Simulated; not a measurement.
# V2O5 (layers cut from the bulk crystal): band gap by G0W0 on PBEsol

Wanted: the gap of V2O5 (layers cut from the bulk crystal) with a many-body correction, and the time that it takes.

Program: an electronic-structure code. Level of theory: PBEsol, then G0W0 on it, plane waves, PAW. Results are calculated unless marked as measured.

## 1. The structure

The cell holds 14 atoms: 10 O and 4 V. Cell: a = 6.290 Å, b = 6.597 Å, c = 36.400 Å, α = 90.0°, β = 90.0°, γ = 75.9°. It derives from V2O5. Vacuum lies along c.

Structure file:

```cif
data_structure
_symmetry_space_group_name_H-M 'P 1'
_symmetry_Int_Tables_number 1
_cell_length_a 6.2899
_cell_length_b 6.5972
_cell_length_c 36.4000
_cell_angle_alpha 90.000
_cell_angle_beta 90.000
_cell_angle_gamma 75.914
_cell_volume 1465.03
loop_
_atom_site_label
_atom_site_type_symbol
_atom_site_fract_x
_atom_site_fract_y
_atom_site_fract_z
_atom_site_occupancy
O1 O 0.64058 0.88184 0.43689 1
O2 O 0.98445 0.30900 0.44749 1
O3 O 0.00720 0.87629 0.47897 1
V4 V 0.71239 0.88142 0.47904 1
V5 V 0.87507 0.33875 0.48774 1
O6 O 0.66200 0.18602 0.49279 1
O7 O 0.75851 0.60901 0.49500 1
O8 O 0.33787 0.52602 0.50500 1
O9 O 0.43437 0.94900 0.50721 1
V10 V 0.22130 0.79627 0.51226 1
V11 V 0.38399 0.25360 0.52096 1
O12 O 0.08918 0.25873 0.52103 1
O13 O 0.11193 0.82602 0.55251 1
O14 O 0.45580 0.25319 0.56311 1
```

The start is a generated structure, not a measured one. The Coulomb interaction is cut off across the vacuum.

The logs state that the PAW files were generated under PBE.

## 2. Relaxing the structure

The structure is relaxed first.

This step: DFT, PBEsol-D3(BJ), plane waves, PAW; PAW set soft_1.

input.yaml

```yaml
crystal:
  lattice:
    - [6.2899, 0.0, 0.0]
    - [1.605672, 6.39885, 0.0]
    - [0.0, 0.0, 36.4]
  atoms:
    - { symbol: O, position: [0.64057515, 0.88183521, 0.4368857387] }
    - { symbol: O, position: [0.98444859, 0.30900346, 0.4474940094] }
    - { symbol: O, position: [0.00720095, 0.87629361, 0.4789704602] }
    - { symbol: V, position: [0.71238892, 0.88142322, 0.4790411513] }
    - { symbol: V, position: [0.87507333, 0.33874839, 0.4877449922] }
    - { symbol: O, position: [0.66200149, 0.18602404, 0.4927864501] }
    - { symbol: O, position: [0.75850723, 0.60900515, 0.4950022037] }
    - { symbol: O, position: [0.33786889, 0.52601704, 0.5049977963] }
    - { symbol: O, position: [0.43437462, 0.94899815, 0.5072135499] }
    - { symbol: V, position: [0.22130279, 0.79627381, 0.5122550078] }
    - { symbol: V, position: [0.3839872, 0.25359897, 0.5209588487] }
    - { symbol: O, position: [0.08917516, 0.25872858, 0.5210295398] }
    - { symbol: O, position: [0.11192752, 0.82601873, 0.5525059906] }
    - { symbol: O, position: [0.45580096, 0.25318698, 0.5631142613] }
  periodic: [true, true, false]
kpoints:
  mp_grid: { grid: [4, 4, 1] }
hamiltonian:
  xc: pbesol
  dispersion: d3bj
  pseudopotentials: { kind: paw, paw: { folder: soft_1 }, xc_functional: pbe }
scf:
  occupations: { method: fermi_dirac, width: 0.02 }
relax:
  f_tol: 0.01
  max_steps: 100
  cell: {}
output:
  write_density: true
  write_potential: true
  elf: true
  volumetric_format: npy
```

On the command line:

```
$ dft run input.yaml --threads 2 --pin off --max-ram 73728MiB --backend cuda --events-out ev --progress --plain --runs-dir out --devices 1 --max-vram 13GiB
```

Numbers of over 12 decimals in the logs are rounded to 6 here.

The log of the run:

```text
GPUs: using 1 of 1 available (devices: 1).
Engine: dft, x86_64-unknown-linux-gnu
Pseudopotentials: kind: paw
Pseudopotential: O, paw, valence charge 6, recommended cutoff 420 eV (normal), soft_1/O.paw
Pseudopotential: V, paw, valence charge 13, recommended cutoff 420 eV (normal), soft_1/V.paw
Functional definition: PBEsol
  exchange = pbesol_x
  correlation = pbesol_c
device memory: the entry about to start is reckoned to put 5.2 GiB on a device that reports 75.7 GiB free (of which the cap on the GPU budget leaves the run 13.0 GiB)
GPU FFT provider: cuFFT
GPU libraries: cuBLAS 13.8.2, cuFFT 12.4.0, cuSOLVER 12.3.4
Crystal: 14 atoms, lattice volume = 1465.032 Å³
Basis set: ecut = 420 eV, 28575 PW (Γ), exchange–correlation on 90×90×500 points (8 copies of the dense FFT grid, shifted against one another)
Bands: 70, of which v1, the nominal top of the filled ones, is band 56 counted from 1 (55 counted from 0)
Symmetry: 2 space group operations
Space group: P-1 (ITA 2), of the structure as read, at distance tolerance 1.1e-4 Å
k-points: 10 of 16
Non-local potential: O, projectors of the file, l = 0: 2, l = 1: 2, l = 2: 1
Non-local potential: V, projectors of the file, l = 0: 3, l = 1: 2, l = 2: 3, l = 3: 1
PAW form: soft (Blöchl's): semilocal exchange-correlation on the pseudo side does not see the compensation charge
PAW frozen core: O, regenerated for the run's functional, and the local potential with it (the file was generated under x = pbe(κ = 0.804, μ = 0.219515), c = pbe(β = 0.066725))
PAW frozen core: V, regenerated for the run's functional, and the local potential with it (the file was generated under x = pbe(κ = 0.804, μ = 0.219515), c = pbe(β = 0.066725))
PAW one-centre angular grid: O, 110 points (default); XC on 64 Gauss nodes
PAW one-centre angular grid: V, 590 points (default); XC on 64 Gauss nodes
Initial density: superposition of atomic densities (neutral atoms: chi_scale 0, normalization atom)
Initial wavefunctions: pseudopotential atomic-orbital guess
GPU buffer pool allocated for 506250 grid points (all kernels)
GPU transforms: local potential and band sums: pruned to the plane-wave sphere, on 45×45×243
Functional: x = pbesol(κ = 0.804, μ = 0.123457), c = pbesol(β = 0.046)
SCF iter   1: F=—  HF=-17175.384174 eV  |F-HF|=—  |Δ(HF+E_count)|=         —  Δρ=8.14e-2  dr2=1.05e2  ethr=3.10e-3  ⟨swp⟩=9.5  Hψ=3398  notcnv=0  defer=9
preconditioner: auto → Resta (q_TF=auto, 1.777 Å⁻¹)  ε∞=1.5  [insulator: Δε(μ)=5.554 eV  Ē_g=11.954 eV  σ=0.020 eV  W_gap=1.00  n_scr=136 (ndim 8)  ℏωp=8.7 eV  f_vac=0.826  D(μ)=0.00/eV (n_scr^D=0)  ε∞_Penn≈1.5  vacuum switching on, ρ_ref=1.0e-2 e/Å³]
SCF iter   2: F=—  HF=-17247.559744 eV  |F-HF|=—  |Δ(HF+E_count)|=    7.22e1  Δρ=2.55e-1  dr2=1.21e3  ethr=3.10e-3  ⟨swp⟩=5.9  Hψ=2415  notcnv=0  defer=66  recentre
preconditioner: auto → LDOS  [metal: Δε(μ)=0.010 eV  Ē_g=8.721 eV  σ=0.020 eV  W_gap=0.12  n_scr=136 (ndim 8)  ℏωp=8.7 eV  f_vac=0.834  D(μ)=7.43/eV (n_scr^D=10)  β→1.0]
SCF iter   3: F=—  HF=-17163.585179 eV  |F-HF|=—  |Δ(HF+E_count)|=    8.40e1  Δρ=5.18e-2  dr2=4.51e1  ethr=3.10e-3  ⟨swp⟩=6.1  Hψ=2189  notcnv=0  defer=46
SCF iter   4: F=—  HF=-17157.013884 eV  |F-HF|=—  |Δ(HF+E_count)|=    6.57e0  Δρ=1.54e-2  dr2=4.61e0  ethr=3.10e-3  ⟨swp⟩=3.4  Hψ=1744  notcnv=0  defer=76
SCF iter   5: F=—  HF=-17156.650712 eV  |F-HF|=—  |Δ(HF+E_count)|=   3.63e-1  Δρ=1.01e-2  dr2=1.36e0  ethr=3.10e-3  ⟨swp⟩=3.2  Hψ=1233  notcnv=0  defer=81
SCF iter   6: F=—  HF=-17156.580146 eV  |F-HF|=—  |Δ(HF+E_count)|=   7.06e-2  Δρ=8.27e-3  dr2=1.39e0  ethr=1.22e-3  ⟨swp⟩=4.8  Hψ=1782  notcnv=0  defer=79
SCF iter   7: F=—  HF=-17156.448121 eV  |F-HF|=—  |Δ(HF+E_count)|=   1.32e-1  Δρ=3.36e-3  dr2=1.73e-1  ethr=1.22e-3  ⟨swp⟩=3.9  Hψ=1127  notcnv=0  defer=72
SCF iter   8: F=—  HF=-17156.429945 eV  |F-HF|=—  |Δ(HF+E_count)|=   1.82e-2  Δρ=1.72e-3  dr2=4.64e-2  ethr=1.55e-4  ⟨swp⟩=3.3  Hψ=1150  notcnv=0  defer=72
SCF iter   9: F=—  HF=-17156.424697 eV  |F-HF|=—  |Δ(HF+E_count)|=   5.25e-3  Δρ=5.49e-4  dr2=3.55e-3  ethr=4.14e-5  ⟨swp⟩=3.0  Hψ=1120  notcnv=0  defer=72
SCF iter  10: F=—  HF=-17156.424698 eV  |F-HF|=—  |Δ(HF+E_count)|=   1.18e-6  Δρ=1.94e-4  dr2=4.12e-4  ethr=3.17e-6  ⟨swp⟩=3.5  Hψ=1275  notcnv=0  defer=72
SCF iter  11: F=—  HF=-17156.424453 eV  |F-HF|=—  |Δ(HF+E_count)|=   2.45e-4  Δρ=1.03e-4  dr2=1.64e-4  ethr=3.68e-7  ⟨swp⟩=2.7  Hψ=1112  notcnv=0  defer=72
SCF iter  12: F=—  HF=-17156.424468 eV  |F-HF|=—  |Δ(HF+E_count)|=   1.52e-5  Δρ=4.53e-5  dr2=3.67e-5  ethr=1.46e-7  ⟨swp⟩=2.7  Hψ=1036  notcnv=0  defer=72
SCF iter  13: F=—  HF=-17156.425946 eV  |F-HF|=—  |Δ(HF+E_count)|=   1.48e-3  Δρ=1.38e-5  dr2=2.73e-6  ethr=3.28e-8  ⟨swp⟩=2.4  Hψ=1042  notcnv=0  defer=72
SCF iter  14: F=—  HF=-17156.425949 eV  |F-HF|=—  |Δ(HF+E_count)|=   2.31e-6  Δρ=7.79e-6  dr2=5.72e-7  ethr=2.44e-9  ⟨swp⟩=2.7  Hψ=1112  notcnv=0  defer=72
SCF iter  15: F=—  HF=-17156.425950 eV  |F-HF|=—  |Δ(HF+E_count)|=   9.37e-7  Δρ=4.34e-6  dr2=2.36e-7  ethr=5.11e-10  ⟨swp⟩=2.9  Hψ=1144  notcnv=0  defer=72
SCF iter  16: F=-17156.425950 eV  HF=-17156.425950 eV  |F-HF|=1.73e-7  |Δ(HF+E_count)|=   3.92e-7  Δρ=2.26e-6  dr2=6.02e-8  ethr=8.93e-11  ⟨swp⟩=11.3  Hψ=5290  notcnv=0
[...]
relax step  12: F+E_penalty+E_count = -17156.81283523 eV  Δ(F+E_penalty+E_count) = -1.858e-3 eV  max|allowed force component| = 1.651e-2 eV/Å  Δτ_max = 0.0109 Å  P = +0.046 N/m  Ω = 1415.051 Å³  energy of the carried Pulay correction = +1.695e-3 eV  fix = [c, alpha, beta]  reactions: c +0.000 N/m; alpha +0.000, beta +0.000 N/m/rad  (10 SCF iters, dr2 threshold 1.15e-8 eV, accepted)
relax step  13: F+E_penalty+E_count = -17156.81281564 eV  Δ(F+E_penalty+E_count) = +1.959e-5 eV  max|allowed force component| = 4.525e-3 eV/Å  Δτ_max = 0.0051 Å  P = +0.000 N/m  Ω = 1415.251 Å³  energy of the carried Pulay correction = +1.614e-3 eV  fix = [c, alpha, beta]  reactions: c +0.000 N/m; alpha +0.000, beta -0.000 N/m/rad  (8 SCF iters, dr2 threshold 1.70e-8 eV, accepted)
relax step  14: F+E_penalty+E_count = -17156.81107373 eV  Δ(F+E_penalty+E_count) = +1.742e-3 eV  max|allowed force component| = 4.583e-3 eV/Å  Δτ_max = 0.0000 Å  P = -0.005 N/m  Ω = 1415.251 Å³  fix = [c, alpha, beta]  reactions: c +0.000 N/m; alpha -0.000, beta -0.000 N/m/rad  stress off target by 1.04e-2 N/m on what of the cell is left free  SCF on the basis re-selected at this cell (its energy is not comparable with the rows above)  (8 SCF iters)
basis re-selected at this cell: Δ(F+E_penalty+E_count) = +1.742e-3 eV, ΔP = -0.005 N/m vs the last step (what re-selecting the basis moved, of the pressure what is left beyond the Pulay correction that the steps carried, after the strain that the cell walked since its last selection, with what the two solves' SCF thresholds leave and, on support functions, any second-order correction that the steps lacked; it is no m [...]
WARN: The output density's exchange-correlation potential varies sharply where the density is thin. Do not read a vacuum level from v_tot or v_xc, or from such a field of the output density. On a cell that repeats whose density bears no net charge and no dipole along the vacuum's axis use v_es (v_loc + v_h of the components); under efield.dipole_correction with no amplitude use v_es + v_field, which holds any externa [...]
SCF converged after 8 iterations
Free energy (F): -17156.811074 eV
Harris-Foulkes:  -17156.811074 eV  (|F-HF|=2.22e-10)
Internal energy: -17156.811074 eV  (E = F + TS)
E sigma→0 (E₀):  -17156.811074 eV
Fermi energy:    -7.728074 eV
--- Per-component energies (eV) ---
  E_band       = -2839.483745
  E_kinetic    = 2843.546600
  E_local      = -239080.503889  (includes V_loc(G=0)·N_el)
  E_nonlocal   = 848.617463
  E_hartree    = 117645.377495
  E_xc         = -1153.979968
  E_vxc        = -1473.594182  (∫ρ·V_xc dr)
  E_paw        = -5956.639443  (= ΣΔE_a)
  E_vpaw       = -1268.315495  (= ΣTr[D̂ρ^β])
  E_aug_tail   = 0.010989  (compensation charges beyond the density's cutoff)
  E_ewald      = 107696.760442
  E_disp       = -0.952359  (pairwise vdW)
  E_core_change = 0.951596  (= ΣΔE_core)
  E_smearing   = -0.000000  (= −TS)
  E_closure    = 0.000000  (closes the sum)
  Σ components = -17156.811074   (vs F -17156.811074, Δ=0.00e0)
--- Forces (eV/Å), atoms counted from 1 ---
  atom   1  O     -0.00090749    -0.00021702    -0.00334826
  atom   2  O      0.00074805     0.00048390    -0.00054901
  atom   3  O     -0.00365289     0.00176999    -0.00084577
  atom   4  V      0.00029948    -0.00019753     0.00440366
  atom   5  V     -0.00458269     0.00110164    -0.00330921
  atom   6  O     -0.00350809    -0.00030686     0.00051235
  atom   7  O     -0.00117717     0.00171092     0.00100396
  atom   8  O      0.00117717    -0.00171092    -0.00100396
  atom   9  O      0.00350809     0.00030686    -0.00051235
  atom  10  V      0.00458269    -0.00110164     0.00330921
  atom  11  V     -0.00029948     0.00019753    -0.00440366
  atom  12  O      0.00365289    -0.00176999     0.00084577
  atom  13  O     -0.00074805    -0.00048390     0.00054901
  atom  14  O      0.00090749     0.00021702     0.00334826
  max |Σ_I F_I| component: 9.76e-19 eV/Å
--- 2D stress c σ (N/m, compression-positive) ---
       -0.010213      -0.001612       0.000000
       -0.001612       0.000753      -0.000000
        0.000000      -0.000000      -0.000000
  P = ½ c Tr σ = -0.0047 N/m
--- Band table (eV; the first three rows and the last of 10) ---
  k-point 0: bands = [... 52 lower, -9.3190, -9.1916, -9.0246, -8.9750, -6.1953, -6.1645, -5.1832, -5.1549, ... 10 higher]
  k-point 1: bands = [... 52 lower, -9.3959, -9.1717, -8.9631, -8.9432, -6.2378, -6.2193, -5.3062, -5.1043, ... 10 higher]
  k-point 2: bands = [... 52 lower, -9.4183, -9.1565, -9.0118, -8.9319, -6.2895, -6.2627, -5.2204, -5.0931, ... 10 higher]
  k-point 9: bands = [... 52 lower, -9.3304, -9.1443, -9.0878, -8.8783, -6.5679, -6.5629, -5.4484, -5.2595, ... 10 higher]
--- Relaxed structure (12 steps of the walk, 12 accepted, 2 SCFs on fresh bases) ---
  F+E_penalty+E_count = -17156.81107373 eV   max|allowed force component| = 4.583e-3 eV/Å   (the final SCF, on the basis selected at the relaxed cell)
  cell:  # Å, volume = 1415.2505 Å³
    - [6.232127, 0.013852, 0]
    - [1.605016, 6.242289, 0]
    - [0, 0, 36.4]
  atoms:
    - { symbol: O, position: [0.654856, 0.885336, 0.437816] }
    - { symbol: O, position: [0.965249, 0.307020, 0.447690] }
    - { symbol: O, position: [0.00881111, 0.878749, 0.480287] }
    - { symbol: V, position: [0.719115, 0.883008, 0.479344] }
    - { symbol: V, position: [0.868604, 0.337692, 0.487840] }
    - { symbol: O, position: [0.659621, 0.186879, 0.493874] }
    - { symbol: O, position: [0.758387, 0.610083, 0.495463] }
    - { symbol: O, position: [0.337989, 0.524939, 0.504537] }
    - { symbol: O, position: [0.436755, 0.948143, 0.506126] }
    - { symbol: V, position: [0.227772, 0.797331, 0.512160] }
    - { symbol: V, position: [0.377261, 0.252014, 0.520656] }
    - { symbol: O, position: [0.087565, 0.256274, 0.519713] }
    - { symbol: O, position: [0.131127, 0.828003, 0.552310] }
    - { symbol: O, position: [0.441520, 0.249686, 0.562184] }
```

It took 44 s on 1 × NVIDIA H100 80GB HBM3 (shared by 6 runs) with 2 threads of AMD EPYC 7R13 (Zen 3), shared host; peak memory 1.3 GiB; 46 s of CPU time.

The steps of the relaxation:

```csv
step,energy less that of the first step (eV),largest force component (eV/Å),volume (Å³)
1,0.0000,1.8309,1465.03
2,-0.3266,0.7771,1433.59
3,-0.3986,0.0999,1410.07
4,-0.3997,0.0597,1411.39
5,-0.4008,0.0333,1412.29
6,-0.3990,0.0899,1417.86
7,-0.3997,0.0275,1418.43
8,-0.3995,0.0181,1418.98
9,-0.3998,0.0134,1418.58
10,-0.3996,0.0051,1419.19
11*,-0.3850,0.0051,1419.19
12,-0.3869,0.0165,1415.05
13,-0.3869,0.0045,1415.25
14*,-0.3851,0.0046,1415.25
```

Relaxation steps marked * repeat the geometry before them on a plane-wave basis chosen anew for their cell, so energy and pressure can jump there.

The run keeps the 2 symmetry operations that it works with, so distortions that break them were not tested.

```csv
cell as run,before,after,change
a (Å),6.290,6.232,-0.9 %
b (Å),6.597,6.445,-2.3 %
γ (°),75.91,75.45,-0.6 %
```

The atoms that moved most (Å, along periodic axes as changes of fractional coordinates times the final cell, across vacuum about the mean position):

```csv
atom,dx,dy,dz,length
O13,0.123,0.013,-0.007,0.124
O2,-0.123,-0.013,0.007,0.124
O1,0.095,0.022,0.034,0.103
O14,-0.095,-0.022,-0.034,0.103
O3,0.014,0.015,0.048,0.052
O12,-0.014,-0.015,-0.048,0.052
V11,-0.044,-0.010,-0.011,0.047
V4,0.044,0.010,0.011,0.047
```

The program's warnings for this run: band table not solved further; xc potential rough in thin density.

[end of part 1 of 4]

[Paths, hosts, dates, memory and timing lines, banners, echoed tables and standing remarks are left out of the program output.]

[Logs are printed without paths, hosts, clocks, repeated set-up lines and the standing remarks that a program may print on its own settings, such as how far it seeks lower states.]

[Runs of the session that timed out or met a known fault of the program may be left out.]

[Cells called generated may have been cut or substituted from an entry of the Crystallography Open Database or the Materials Project.]

[Hosts, paths, dates, database ids (printed as entryN), source tags and the programs' standing remarks are cut or masked in the printed files.]
